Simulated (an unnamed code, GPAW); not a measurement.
# Optical response of WS3 (model structure)

Aim: the dielectric function of WS3 (model structure), and the optical constants that follow from it. The structure is a model built here, which may or may not match a known phase. It was built so: All O replaced by S in the Pm-3m structure of WO3. The cell is first relaxed with the unnamed code.

Program: GPAW 26.7.0. Level of theory: DFT, LDA, plane-wave PAW (GPAW data sets), scalar-relativistic, RPA, optical limit. Results are calculated unless marked as measured.

This is a report of a sequence of runs, with most program output left out.

## (1) The starting structure

The structure is cubic, space group Pm-3m (No. 221). The conventional cell has a = 4.920 Å, b = 4.920 Å, c = 4.920 Å, α = 90.00°, β = 90.00°, γ = 90.00°. Nearest to W lie 6 S at 2.46 Å. Nearest to S lie 2 W at 2.46 Å. All O replaced by S in the Pm-3m structure of WO3. Farther neighbours and most contacts between anions are not listed.

## (2) Relaxation

The structure was built or cut out here, so it is relaxed before any spectrum is computed.

This step: DFT, LDA, plane-wave PAW, default files, scalar-relativistic, relaxation (unnamed code).

input.yaml reads:

```yaml
crystal:
  lattice:
    - [4.91951964, 0.0, 0.0]
    - [0.0, 4.91951964, 0.0]
    - [0.0, 0.0, 4.91951964]
  atoms:
    - { symbol: W, position: [0.0, 0.0, 0.0] }
    - { symbol: S, position: [0.5, 0.0, 0.0] }
    - { symbol: S, position: [0.0, 0.5, 0.0] }
    - { symbol: S, position: [0.0, 0.0, 0.5] }
kpoints:
  mp_grid: { grid: [5, 5, 5] }
scf:
  occupations: { method: fermi_dirac, width: 0.05 }
hamiltonian:
  xc: lda
output:
  forces: true
  stress: true
relax:
  f_tol: 0.02
  max_steps: 50
  cell: {}
```

Run with:

```
dft run input.yaml --threads 1 --pin off --max-ram 4096MiB --backend cpu --events-out ev --progress --plain --runs-dir out
```

Wall time 6.9 s (1 thread of Arm Neoverse V2, shared host); peak memory 0.33 GiB.

The steps of the relaxation:

```csv
step,energy less that of the first step (eV),largest force component (eV/Å),pressure (GPa),volume (Å³)
1,0.0000,0.0000,-13.41,119.06
2,-0.9839,0.0000,-4.10,102.48
3,-1.0295,0.0000,1.98,96.57
4,-1.0398,0.0000,-0.14,98.42
5,-1.0398,0.0000,0.00,98.30
6*,-1.0385,0.0000,0.00,98.30
```

Relaxation steps marked * repeat the geometry before them on a plane-wave basis chosen anew for their cell, so energy and pressure can jump there.

Forces are held to the 48 operations that the run works with; a distortion that breaks them can't arise in this run.

```csv
"conventional cell, symmetrised",before,after,change
a (Å),4.920,4.615,-6.2 %
b (Å),4.920,4.615,-6.2 %
c (Å),4.920,4.615,-6.2 %
volume (Å³/atom),29.77,24.57,-17.4 %
```

Final coordinates:

```xyz
4
Lattice="4.6151 0.0000 0.0000 0.0000 4.6151 0.0000 0.0000 0.0000 4.6151" Properties=species:S:1:pos:R:3 pbc="T T T"
W     0.0000    0.0000    0.0000
S     2.3076    0.0000    0.0000
S     0.0000    2.3076    0.0000
S     0.0000    0.0000    2.3076
```

The relaxation ends with a pressure of 0.00 GPa.

## (3) Ground state

First the ground state: is it a metal or has it a gap?

This step: DFT, LDA, plane-wave PAW (GPAW data sets), scalar-relativistic, ground state (GPAW 26.7.0).

gs.py reads:

```python
from ase import Atoms
from ase.dft.bandgap import bandgap
from gpaw import GPAW, PW, FermiDirac

atoms = Atoms(['W', 'S', 'S', 'S'],
              cell=[[4.61510346, 0.00000000, 0.00000000],
                    [0.00000000, 4.61510346, 0.00000000],
                    [0.00000000, 0.00000000, 4.61510346]],
              scaled_positions=[[1.00000000, 0.00000000, 1.00000000],
                                [0.50000000, 0.00000000, 1.00000000],
                                [0.00000000, 0.50000000, 0.00000000],
                                [1.00000000, 0.00000000, 0.50000000]],
              pbc=[True, True, True])
atoms.calc = GPAW(mode=PW(450), xc='LDA', kpts={'size': (5, 5, 5), 'gamma': True},
                  occupations=FermiDirac(0.05), maxiter=150, txt='gs.txt')
print('energy (eV)', atoms.get_potential_energy())
print('Fermi level (eV)', atoms.calc.get_fermi_level())
print('valence electrons', atoms.calc.get_number_of_electrons())
print('gap (eV)', bandgap(atoms.calc, output=None)[0])
print('direct gap (eV)', bandgap(atoms.calc, direct=True, output=None)[0])
atoms.calc.write('gs.gpw')
```

Run with:

```
OMP_NUM_THREADS=1 python gs.py
```

This step gave:

```
energy       : -26.84 eV
Fermi energy : 4.107 eV
electrons    : 32
```

There are states at the Fermi level within the smearing, so the occupations stay smeared and the carriers get a Drude term.

## (4) Bands for the response

At the fixed density, many empty bands are solved on the mesh of the response, since the spectrum sums over them.

This step: DFT, LDA, plane-wave PAW (GPAW data sets), scalar-relativistic, bands at fixed density (GPAW 26.7.0).

nscf.py reads:

```python
from ase.dft.bandgap import bandgap
from gpaw import GPAW, FermiDirac

calc = GPAW('gs.gpw').fixed_density(kpts={'size': (8, 8, 8), 'gamma': True}, nbands=69, convergence={'bands': 63},
                                    occupations=FermiDirac(0.05), txt='nscf.txt')
print('gap (eV)', bandgap(calc, output=None)[0])
print('direct gap (eV)', bandgap(calc, direct=True, output=None)[0])
print('top band over the Fermi level (eV)', min(calc.get_eigenvalues(kpt=k)[62] for k in range(len(calc.get_ibz_k_points()))) - calc.get_fermi_level())
calc.write('full.gpw', mode='all')
```

Run with:

```
OMP_NUM_THREADS=1 python nscf.py
```

## (5) Dielectric function, RPA

Local fields let the induced charge screen the field inside the cell, which as a rule lowers ε, most along directions where the density is uneven.

This step: DFT, LDA, plane-wave PAW (GPAW data sets), scalar-relativistic, RPA, optical limit (GPAW 26.7.0).

df.py reads:

```python
from gpaw.response.df import DielectricFunction

df = DielectricFunction('full.gpw', frequencies={'type': 'nonlinear', 'domega0': 0.03, 'omega2': 8},
                        ecut=80,
                        eta=0.15,
                        nbands=63,
                        rate=0.05,
                        txt='df.txt')
for direction in ['x']:
    df.get_dielectric_function(xc='RPA', direction=direction, filename=f'df_{direction}.csv')
```

Run with:

```
OMP_NUM_THREADS=1 python df.py
```

Sum at mesh points, not converged in k. Im ε, E ∥ x against photon energy; read off at these points:

photon energy (eV), Im ε, E ∥ x and a bar:
```
     0.50       11.0 ###########
     1.00        4.9 ####
     1.50       23.1 ########################
     1.77       28.2 ##############################
     2.00       19.9 #####################
     2.50        5.1 #####
     3.00        2.6 ##
     3.50        3.5 ###
     4.00        3.0 ##
     4.50        4.3 ####
     4.84        4.7 ####
     5.00        4.2 ####
     5.50        3.8 ###
     6.00        3.1 ##
     6.50        3.7 ###
     7.00        3.4 ###
     7.50        2.8 ##
     8.00        2.6 ##
     8.50        2.6 ##
     9.00        2.0 #
     9.50        3.0 ##
    10.00        2.3 #
    10.50        2.3 #
    11.00        1.8 #
    11.50        1.3 
    12.00        1.1 
    12.50        1.3 
    13.00        1.1 
    13.50        1.1 
    14.00        1.0 
    14.50        1.1
```

Values under 1 per cm are given as 1; sum at mesh points, not converged in k. Absorption coefficient, E ∥ x against photon energy:

```csv
photon energy (eV),"absorption coefficient, E ∥ x (1/cm)"
0.492,2.5e5
1.010,80520
1.486,3.5e5
1.985,8.0e5
2.508,6.5e5
3.018,4.1e5
3.510,3.8e5
3.980,4.0e5
4.516,5.5e5
4.981,6.5e5
5.515,6.5e5
6.021,6.6e5
6.494,7.3e5
6.985,8.8e5
7.496,7.8e5
8.026,9.0e5
8.516,9.1e5
9.023,8.0e5
9.483,1.0e6
10.026,1.1e6
10.519,1.2e6
11.029,1.2e6
11.479,1.1e6
12.023,8.4e5
12.504,9.1e5
13.000,8.7e5
13.512,8.9e5
14.040,8.1e5
14.493,9.1e5
```

The loss function −Im 1/ε at q → 0, E ∥ x has structure finer than the step of the table below, so its rows give means over 0.5 eV, whole bins alone (the curve runs from 0.305 to 15.0 eV). Peaks (eV: height): 0.78: 0.174, 3.14: 0.413, 8.83: 0.473, 12.02: 0.946, 13.60: 0.943.

Sum at mesh points, not converged in k. Loss function −Im 1/ε at q → 0, E ∥ x against energy loss; means over each step:

```csv
energy loss (eV),"loss function −Im 1/ε at q → 0, E ∥ x"
1.0,0.0737
1.5,0.0288
2.0,0.0423
2.5,0.0951
3.0,0.316
3.5,0.259
4.0,0.259
4.5,0.195
5.0,0.217
5.5,0.241
6.0,0.302
6.5,0.250
7.0,0.286
7.5,0.336
8.0,0.383
8.5,0.393
9.0,0.449
9.5,0.330
10.0,0.418
10.5,0.432
11.0,0.542
11.5,0.718
12.0,0.894
12.5,0.790
13.0,0.841
13.5,0.890
14.0,0.835
14.5,0.772
```

Sum at mesh points, not converged in k. The reflectivity at normal incidence, E ∥ x by photon energy; read off at these points:

```csv
photon energy (eV),"reflectivity at normal incidence, E ∥ x (%)"
0.50,83.7
1.00,28.4
1.50,51.3
2.00,63.9
2.21,66.8
2.50,62.9
3.00,33.0
3.50,19.1
4.00,16.8
4.50,22.3
5.00,23.9
5.50,21.1
5.71,25.4
6.00,19.2
6.50,20.3
7.00,23.3
7.21,24.7
7.50,18.0
7.85,23.3
8.00,22.1
8.50,19.0
9.00,15.0
9.50,19.7
10.00,21.6
10.50,23.9
10.74,25.0
11.00,24.5
11.50,23.7
12.00,15.6
12.50,13.0
13.00,11.9
13.50,12.5
14.00,8.88
14.50,9.70
```

Sum at mesh points, not converged in k. Im ε, E ∥ x against photon energy; read off at these points:

```csv
photon energy (eV),without local fields,with local fields
0.50,11.1,11.0
1.00,5.12,4.86
1.50,25.5,23.1
1.73,30.1,28.1
1.77,29.9,28.2
2.00,19.7,19.9
2.50,4.94,5.10
3.00,2.59,2.61
3.50,3.55,3.50
4.00,2.98,2.96
4.50,4.38,4.25
4.79,4.72,4.63
5.00,4.20,4.24
5.50,3.75,3.81
6.00,3.08,3.11
6.50,3.76,3.71
7.00,3.15,3.40
7.50,3.06,2.83
8.00,2.81,2.57
8.50,3.28,2.57
9.00,2.74,2.00
9.50,4.22,3.00
10.00,3.28,2.26
10.50,3.20,2.31
11.00,2.69,1.77
11.50,1.84,1.32
12.00,1.61,1.06
12.50,2.18,1.26
13.00,2.15,1.12
13.50,2.16,1.06
14.00,2.77,1.01
14.50,2.22,1.14
```

At chosen wavelengths:

```csv
wavelength (nm),n,k,R (%),1/α
1064,3.87,0.876,36.8,97 nm
633,2.76,3.963,63.0,13 nm
532,1.23,3.046,65.4,14 nm
450,0.83,1.908,52.5,19 nm
405,1.00,1.249,28.1,26 nm
365,1.53,1.002,17.4,29 nm
193,1.64,1.020,18.1,15 nm
```

A polished face would reflect 65 % of daylight and look faintly yellow-green (CIE x = 0.327, y = 0.359 under D65).

## (6) Summary of results

At this level (LDA, RPA) WS3 is a metal. The mesh is too coarse to trust the carriers' weight, the reflectivity or the colour to better than tens of per cent. The cell shrank by 17.4 % in volume. A polished face would reflect 65 % of daylight and look faintly yellow-green (CIE x = 0.327, y = 0.359 under D65). The carriers' damping of 0.05 eV is typed, not computed; it shapes the response at the lowest energies. The run has no spin polarisation; magnetic order or correlation, untested here, could change the spectrum. Spin-orbit coupling is left out although heavy atoms are present. In this version of GPAW the matrix elements of the optical limit are incomplete, which can lower ε − 1 by up to a tenth where first-row anions or d states rule, and shift it by more in d metals. GPAW's carrier term has the form −ωp²/(ω + i·rate)², which damps like twice the rate and fails at low energy, so the curves leave the lowest energies out. The sum runs over mesh points 0.17 Å⁻¹ apart with no interpolation, so peaks are partly noise of the mesh, and the Drude plasma energy, a sum over the Fermi surface, isn't converged.

[Machine, clock and banner lines and Python warnings are left out of the logs.]

[Logs are printed without paths, hosts, clocks, repeated set-up lines and the standing remarks that a program may print on its own settings, such as how far it seeks lower states.]

[Hosts, paths, dates, database ids (printed as entryN), source tags and the programs' standing remarks are cut or masked in the printed files.]
